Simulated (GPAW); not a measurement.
# Near-edge structure at the C K edge of C on a N site in YN

Aim: near-edge spectra at the defect, next to it and farther off in C on a N site in YN.

Calculated with GPAW 26.7.0; X-ray absorption from dipole matrix elements to empty bands, plane-wave PAW PBE.

## 1. Set-up

The cell holds 16 atoms: 8 Y, 1 C and 7 N. Cell: a = 6.897 Å, b = 6.897 Å, c = 6.897 Å, α = 60.0°, β = 60.0°, γ = 60.0°. It derives from YN. C on a N site, neutral, in a 16-site supercell of YN.

Structure file:

```cif
data_structure
_symmetry_space_group_name_H-M 'P 1'
_symmetry_Int_Tables_number 1
_cell_length_a 6.8971
_cell_length_b 6.8971
_cell_length_c 6.8971
_cell_angle_alpha 60.000
_cell_angle_beta 60.000
_cell_angle_gamma 60.000
_cell_volume 232.00
loop_
_atom_site_label
_atom_site_type_symbol
_atom_site_fract_x
_atom_site_fract_y
_atom_site_fract_z
_atom_site_occupancy
Y1 Y 0.00000 0.00000 0.00000 1
Y2 Y 0.00000 0.00000 0.50000 1
Y3 Y 0.00000 0.50000 0.00000 1
Y4 Y 0.50000 0.00000 0.00000 1
Y5 Y 0.00000 0.50000 0.50000 1
Y6 Y 0.50000 0.00000 0.50000 1
Y7 Y 0.50000 0.50000 0.00000 1
Y8 Y 0.50000 0.50000 0.50000 1
C9 C 0.25000 0.25000 0.25000 1
N10 N 0.25000 0.25000 0.75000 1
N11 N 0.25000 0.75000 0.25000 1
N12 N 0.75000 0.25000 0.25000 1
N13 N 0.25000 0.75000 0.75000 1
N14 N 0.75000 0.25000 0.75000 1
N15 N 0.75000 0.75000 0.25000 1
N16 N 0.75000 0.75000 0.75000 1
```

## 2. Relaxation

Bond lengths around the absorber set the edge shape, so the atoms are relaxed before any spectrum.

Contents of relax.py:

```python
import numpy as np
from ase import Atoms
from ase.parallel import parprint, paropen
from gpaw import GPAW, PW, FermiDirac, Mixer, MixerDif, setup_paths
from ase.optimize import BFGS

atoms = Atoms('Y8CN7',
    cell=[[0, 4.877, 4.877],
     [4.877, 0, 4.877],
     [4.877, 4.877, 0]],
    scaled_positions=[[0, 0, 0],
     [0, 0, 0.5],
     [0, 0.5, 0],
     [0.5, 0, 0],
     [0, 0.5, 0.5],
     [0.5, 0, 0.5],
     [0.5, 0.5, 0],
     [0.5, 0.5, 0.5],
     [0.25, 0.25, 0.25],
     [0.25, 0.25, 0.75],
     [0.25, 0.75, 0.25],
     [0.75, 0.25, 0.25],
     [0.25, 0.75, 0.75],
     [0.75, 0.25, 0.75],
     [0.75, 0.75, 0.25],
     [0.75, 0.75, 0.75]],
    magmoms=[0.0, 0.0, 0.0, 0.0, 0.0, 0.0, 0.0, 0.0, 0.5, 0.0, 0.0, 0.0, 0.0, 0.0, 0.0, 0.0],
    pbc=True)
atoms.calc = GPAW(legacy_gpaw=True, mode=PW(450, force_complex_dtype=True), xc='PBE', setups={},
    kpts={'size': (3, 3, 3), 'gamma': True}, occupations=FermiDirac(0.08),
    charge=0, mixer=MixerDif(0.05, 8, 50), maxiter=150,
    convergence={'density': 0.0001, 'eigenstates': 1e-6}, txt='relax.txt')
steps = []
opt = BFGS(atoms, logfile='-')
opt.attach(lambda: steps.append([atoms.get_potential_energy(), float(np.linalg.norm(atoms.get_forces(), axis=1).max())]))
done = opt.run(fmax=0.06, steps=35)
out = dict(done=bool(done), steps=steps, frac=atoms.get_scaled_positions().tolist())
import json
with paropen('out.json', 'w') as f:
    json.dump(out, f)
```

Started as:

```sh
$ OMP_NUM_THREADS=1 mpirun -n 4 gpaw python relax.py
```

Numbers of over 12 decimals in the logs are rounded to 6 here.

The log of the run:

```text
Input parameters:
  convergence: {density: 0.0001,
                eigenstates: 1e-06}
  kpts: {gamma: True,
         size: (3, 3, 3)}
  maxiter: 150
  mixer: {backend: pulay,
          beta: 0.05,
          method: difference,
          nmaxold: 8,
          weight: 50}
  mode: {ecut: 450.000000,
         force_complex_dtype: True,
         name: pw}
  occupations: {fixmagmom: False,
                name: fermi-dirac,
[...]
1    64     10.90090    0.00000     10.90090    0.00000

Fermi level: 8.48867

No gap
No difference between direct/indirect transitions

Forces in eV/Ang:
[...]
14 N     0.00000   -0.00000   -0.00019
 15 N     0.00000    0.00000    0.00000
Step     Time          Energy          fmax
BFGS:    0 22:55:37     -122.140259        0.335378
BFGS:    1 22:55:46     -122.148104        0.206952
BFGS:    2 22:55:55     -122.152702        0.024957
[key lines of the parts left out:]
Converged after 8 iterations.
Dipole moment: (1.408364, 1.408364, 1.408364) |e|*Ang
Free energy:   -122.152702
```

It took 47 s on 4 MPI ranks of AMD EPYC 9R45, shared host; peak memory 0.54 GiB; 3.1 min of CPU time.

In 2 steps the energy fell by 12 meV (energies extrapolated to zero smearing) and the largest force to 0.025 eV/Å. Atom 2 (Y; the text counts from 1, the script from 0) is among those that moved most, by 0.01 Å.

## 3. The field without a hole

A plain self-consistent run shows whether there is a gap and which moments survive; both decide the set-up of the core-hole run.

Contents of scf.py:

```python
import numpy as np
from ase import Atoms
from ase.parallel import parprint, paropen
from gpaw import GPAW, PW, FermiDirac, Mixer, MixerDif, setup_paths
from gpaw.test import gen
setup_paths.insert(0, '.')
gen('C', name='nch1s', xcname='PBE', corehole=(1, 0, 0), write_xml=True)
from gpaw.mpi import world
world.barrier()

atoms = Atoms('Y8CN7',
    cell=[[0, 4.877, 4.877],
     [4.877, 0, 4.877],
     [4.877, 4.877, 0]],
    scaled_positions=[[0, 0, 0],
     [0.9987173, 0.9987173, 0.5012827],
     [0.9987173, 0.5012827, 0.9987173],
     [0.5012827, 0.9987173, 0.9987173],
     [0.9987173, 0.5012827, 0.5012827],
     [0.5012827, 0.9987173, 0.5012827],
     [0.5012827, 0.5012827, 0.9987173],
     [0.5, 0.5, 0.5],
     [0.25, 0.25, 0.25],
     [0.2500067, 0.2500067, 0.7499933],
     [0.2500067, 0.7499933, 0.2500067],
     [0.7499933, 0.2500067, 0.2500067],
     [0.2500067, 0.7499933, 0.7499933],
     [0.7499933, 0.2500067, 0.7499933],
     [0.7499933, 0.7499933, 0.2500067],
     [0.75, 0.75, 0.75]],
    magmoms=[0.0, 0.0, 0.0, 0.0, 0.0, 0.0, 0.0, 0.0, 0.5, 0.0, 0.0, 0.0, 0.0, 0.0, 0.0, 0.0],
    pbc=True)
atoms.calc = calc = GPAW(legacy_gpaw=True, mode=PW(450, force_complex_dtype=True), xc='PBE', setups={8: 'nch1s'},
    kpts={'size': (3, 3, 3), 'gamma': True}, occupations=FermiDirac(0.05),
    charge=0, mixer=MixerDif(0.05, 8, 50), maxiter=150,
    convergence={'density': 0.0001, 'eigenstates': 1e-6}, txt='scf.txt')
energy = atoms.get_potential_energy() + calc.get_reference_energy()
ef = calc.get_fermi_level()
out = dict(energy=energy, fermi=ef, forces=atoms.get_forces().tolist(), magmoms=atoms.get_magnetic_moments().tolist())
parprint(f'all-electron energy {energy:.4f} eV, Fermi level {ef:.4f} eV')
ev = np.array([[calc.get_eigenvalues(k, s) for k in range(len(calc.get_ibz_k_points()))] for s in range(calc.get_number_of_spins())])
out['homo'], out['lumo'], out['counts'] = ev[ev < ef].max(), ev[ev > ef].min(), sorted(set((ev < ef).sum((0, 2)).tolist()))
out['filled'] = (ev[:, 0] < ef).sum(1).tolist()
import json
with paropen('out.json', 'w') as f:
    json.dump(out, f)
```

Started as:

```sh
$ OMP_NUM_THREADS=1 mpirun -n 4 gpaw python scf.py
```

The log of the run:

```text
Input parameters:
  convergence: {density: 0.0001,
                eigenstates: 1e-06}
  kpts: {gamma: True,
         size: (3, 3, 3)}
  maxiter: 150
  mixer: {backend: pulay,
          beta: 0.05,
          method: difference,
          nmaxold: 8,
          weight: 50}
  mode: {ecut: 450.000000,
         force_complex_dtype: True,
         name: pw}
  occupations: {fixmagmom: False,
                name: fermi-dirac,
                width: 0.05}
  setups: {8: nch1s}
  xc: PBE

Initialize ...

[... PAW data sets ...]

Reference energy: -748130.750179  # eV

Spin-polarized calculation.
Initial magnetic moment: 0.500000

[... convergence settings ...]
Symmetries present (total): 24
  [... symmetry matrices ...]

27 k-points: 3 x 3 x 3 Monkhorst-Pack grid
4 k-points in the irreducible part of the Brillouin zone
       k-points in crystal coordinates                weights
   0:     0.00000000    0.00000000    0.00000000          1/27
   1:     0.33333333    0.33333333   -0.33333333         12/27
   2:     0.33333333    0.33333333    0.00000000          6/27
   3:     0.33333333    0.33333333    0.33333333          8/27

Wave functions: Plane wave expansion
  Cutoff energy: 450.000 eV
  Number of coefficients (min, max): 5000, 5032
  Pulay-stress correction: 0.000000 eV/Ang^3 (de/decut=0.000000)
  Using FFTW library
  Wavefunction extrapolation:
    Improved wavefunction reuse through dual PAW basis

Occupation numbers: Fermi-Dirac:
  width: 0.0500  # eV

Eigensolver
   Davidson(niter=2)

Densities:
  Coarse grid: 35*35*35 grid
  Fine grid: 70*70*70 grid
  Total Charge: 0.000000

Density mixing:
  Method: difference
  Backend: pulay
  Linear mixing parameter: 0.05
  old densities: 8
  Width of damping distribution: 1.1
  Damping of long wavelength oscillations: 50

[... Hamiltonian set-up ...]
Number of atoms: 16
Number of atomic orbitals: 136
Number of bands in calculation: 81
Number of valence electrons: 127
Bands to converge: occupied

... initialized

Initializing position-dependent things.

Density initialized from atomic densities
Creating initial wave functions:
  81 bands from LCAO basis set

                             Y

                               Y
                       Y     N     Y
                      N     Y

                       N     Y
                N     Y     N

                     N

                      N
               C

       Y

Atomic positions and initial magnetic moments

Positions:
   0 Y      0.000000    0.000000    0.000000    ( 0.0000,  0.0000,  0.0000)
   1 Y      7.315500    7.315500    9.741489    ( 0.0000,  0.0000,  0.0000)
   2 Y      7.315500    9.741489    7.315500    ( 0.0000,  0.0000,  0.0000)
   3 Y      9.741489    7.315500    7.315500    ( 0.0000,  0.0000,  0.0000)
   4 Y      4.889511    7.315500    7.315500    ( 0.0000,  0.0000,  0.0000)
   5 Y      7.315500    4.889511    7.315500    ( 0.0000,  0.0000,  0.0000)
   6 Y      7.315500    7.315500    4.889511    ( 0.0000,  0.0000,  0.0000)
[...]
13 N      4.877000    7.315435    4.877000    ( 0.0000,  0.0000,  0.0000)
  14 N      4.877000    4.877000    7.315435    ( 0.0000,  0.0000,  0.0000)
  15 N      7.315500    7.315500    7.315500    ( 0.0000,  0.0000,  0.0000)

Unit cell:
           periodic     x           y           z      points  spacing
  1. axis:    yes    0.000000    4.877000    4.877000    35     0.1609
  2. axis:    yes    4.877000    0.000000    4.877000    35     0.1609
  3. axis:    yes    4.877000    4.877000    0.000000    35     0.1609

  Lengths:   6.897120   6.897120   6.897120
  Angles:   60.000000  60.000000  60.000000

Effective grid spacing dv^(1/3) = 0.1756

iter:   1  -134.701172                   +0.5023
iter:   2  -130.545253   -0.92  -0.87    +0.6433
iter:   3  -121.963657   -0.02  -0.93    +0.6981
iter:   4  -122.061169   -0.90  -1.33    +0.6603
iter:   5  -122.127937   -1.97  -1.41    +0.2394
iter:   6  -122.470432   -1.18  -1.47    +0.1875
iter:   7  -122.274389   -1.90  -1.91    +0.0897
iter:   8  -122.155350   -2.54  -2.00    -0.0176
iter:   9  -122.136149   -2.89  -2.33    +0.0057
iter:  10  -122.129455c  -3.05  -2.55    +0.0027
iter:  11  -122.124065c  -2.50  -2.56    +0.0001
iter:  12  -122.123292c  -3.20  -2.61    +0.0001
iter:  13  -122.117865c  -3.65  -2.71    +0.0001
iter:  14  -122.118168c  -4.43  -3.25    +0.0001
iter:  15  -122.118436c  -4.60  -3.31    +0.0000
iter:  16  -122.118035c  -4.73  -3.32    +0.0000
iter:  17  -122.118035c  -6.08c -3.95    +0.0000
iter:  18  -122.118041c  -6.42c -3.98    +0.0000
iter:  19  -122.118037c  -6.24c -4.13c   +0.0000

Converged after 19 iterations.

Dipole moment: (1.407372, 1.407372, 1.407372) |e|*Ang

Total magnetic moment: (0.000000, 0.000000, 0.000008)
Local magnetic moments:
   0 Y  ( 0.000000,  0.000000, -0.000000)
   1 Y  ( 0.000000,  0.000000, -0.000001)
   2 Y  ( 0.000000,  0.000000, -0.000001)
   3 Y  ( 0.000000,  0.000000, -0.000001)
   4 Y  ( 0.000000,  0.000000, -0.000001)
   5 Y  ( 0.000000,  0.000000, -0.000001)
   6 Y  ( 0.000000,  0.000000, -0.000001)
   7 Y  ( 0.000000,  0.000000, -0.000001)
   8 C  ( 0.000000,  0.000000,  0.000002)
   9 N  ( 0.000000,  0.000000,  0.000001)
  10 N  ( 0.000000,  0.000000,  0.000001)
  11 N  ( 0.000000,  0.000000,  0.000001)
  12 N  ( 0.000000,  0.000000,  0.000001)
  13 N  ( 0.000000,  0.000000,  0.000001)
  14 N  ( 0.000000,  0.000000,  0.000001)
  15 N  ( 0.000000,  0.000000,  0.000001)

Energy contributions relative to reference atoms: (reference = -748130.750179)

Kinetic:        +95.709862
Potential:      -87.067024
External:        +0.000000
XC:            -128.078860
Entropy (-ST):   -0.025235
Local:           -2.669397
SIC:             +0.000000
--------------------------
Free energy:   -122.130654
Extrapolated:  -122.118037

Spin contamination: 0.000014 electrons
Showing only first 2 kpts
                      Up                     Down
 Kpt  Band  Eigenvalues  Occupancy  Eigenvalues  Occupancy
  0    61      8.72925    0.00850      8.72925    0.00850
  0    62      8.72927    0.00850      8.72927    0.00850
  0    63      8.72927    0.00850      8.72927    0.00850
  0    64      9.00458    0.00003      9.00458    0.00003

  1    61      7.77271    1.00000      7.77272    1.00000
  1    62      7.96279    0.99997      7.96279    0.99997
  1    63      8.06583    0.99980      8.06583    0.99980
  1    64     10.90276    0.00000     10.90276    0.00000

Fermi level: 8.49129

No gap
No difference between direct/indirect transitions

Forces in eV/Ang:
  0 Y     0.00000    0.00000    0.00000
  1 Y     0.00000   -0.00000    0.00657
  2 Y     0.00000    0.00657    0.00000
  3 Y     0.00657   -0.00000   -0.00000
  4 Y    -0.00657   -0.00000   -0.00000
  5 Y     0.00000   -0.00657    0.00000
  6 Y     0.00000    0.00000   -0.00657
[...]
13 N    -0.00000   -0.00056   -0.00000
 14 N    -0.00000    0.00000   -0.00056
 15 N     0.00000    0.00000    0.00000
Scalar-relativistic atomic PBE calculation for C (Carbon, Z=6)
Core hole in 1s state (1s occupation: 2.0)
300 radial gridpoints.
|------------------------------------------------|
|------------------------------------------------|
[... the atom generator's iteration count ...]

Energy contributions:
-------------------------
Kinetic:      +37.662629
XC:            -5.078007
Potential:    -70.349262
-------------------------
Total:        -37.764640

state      eigenvalue         ekin         rmax
-----------------------------------------------
1s^2.0 :   -10.046298    15.958807        0.174
2s^2.0 :    -0.505334     1.651367        1.213
2p^2.0 :    -0.194204     1.221141        1.203
-----------------------------------------------
(units: Bohr and Hartree)

Generating PAW setup
Kinetic energy of the core from tauc = 31.932223
Cutoffs:
rc(s)=1.200
rc(p)=1.200
rc(d)=1.200
rc(vbar)=1.080
rc(comp)=1.200
rc(nct)=1.200

Kinetic energy of the core states: 31.917614
Charge: 0.0
Core electrons: 2.0
Valence electrons: 4.0
Pseudo-core charge: 0.031265
Shape function alpha=6.944
Pseudo-electron charge 4.035260
state    eigenvalue         norm
--------------------------------
2s(2) :    -0.505334     1.046026
*s    :     0.494666
2p(2) :    -0.194204     0.955972
*p    :     0.805796
*d    :     0.000000
--------------------------------

Diagonalizing with gridspacing h=0.050

state   all-electron     PAW
-------------------------------
2s:      -0.505334    -0.505970
2p:      -0.194204    -0.194948
*d:                    0.044948
*f:                    0.074429
-------------------------------
all-electron energy -748252.8682 eV, Fermi level 8.4913 eV
```

Wall time 28 s (4 MPI ranks); peak memory 0.54 GiB.

The mesh shows no gap, so the system is treated as a metal and the core electron is put at the Fermi level (neutral cell).

## 4. Reference energy of the cell

The photon energy needs a difference of total energies, so the cell and mesh of the coming hole run are first run without a hole.

Changes to scf.py since step 3:

```diff
@@ -33,3 +33,3 @@
 atoms.calc = calc = GPAW(legacy_gpaw=True, mode=PW(450, force_complex_dtype=True), xc='PBE', setups={8: 'nch1s'},
-    kpts={'size': (3, 3, 3), 'gamma': True}, occupations=FermiDirac(0.05),
+    kpts={'size': (3, 3, 3), 'gamma': True}, occupations=FermiDirac(0.1),
     charge=0, mixer=MixerDif(0.05, 8, 50), maxiter=150,
```

The log of the run:

```text
Input parameters:
  convergence: {density: 0.0001,
                eigenstates: 1e-06}
  kpts: {gamma: True,
         size: (3, 3, 3)}
  maxiter: 150
  mixer: {backend: pulay,
          beta: 0.05,
          method: difference,
          nmaxold: 8,
          weight: 50}
  mode: {ecut: 450.000000,
         force_complex_dtype: True,
         name: pw}
  occupations: {fixmagmom: False,
                name: fermi-dirac,
[...]
2s(2) :    -0.505334     1.046026
*s    :     0.494666
2p(2) :    -0.194204     0.955972
*p    :     0.805796
*d    :     0.000000
--------------------------------

Diagonalizing with gridspacing h=0.050

state   all-electron     PAW
-------------------------------
2s:      -0.505334    -0.505970
2p:      -0.194204    -0.194948
*d:                    0.044948
*f:                    0.074429
-------------------------------
all-electron energy -748252.8613 eV, Fermi level 8.4982 eV
[key lines of the parts left out:]
Converged after 20 iterations.
Dipole moment: (1.403933, 1.403933, 1.403933) |e|*Ang
Free energy:   -122.175276
Fermi level: 8.49820
```

Elapsed: 29 s, on 4 MPI ranks; peak memory 0.54 GiB; 1.9 min of CPU time.

Reference energy: -748252.861 eV with the cores included.

(Continued in part 2 of 3.)

[Banner, clock and machine lines of the logs are left out without a mark of their own.]

[Logs are printed without paths, hosts, clocks, repeated set-up lines and the standing remarks that a program may print on its own settings, such as how far it seeks lower states.]

[Hosts, paths, dates, database ids (printed as entryN), source tags and the programs' standing remarks are cut or masked in the printed files.]

[Lists of maxima count a maximum above −3 eV only where it reaches 4 % of the highest in the window and stands out from its surroundings by 2 % of it (1.5 % where it reaches 55 %); shoulders and weaker maxima are passed over, and of the rest the first, up to two pre-edge ones and the few strongest are named.]
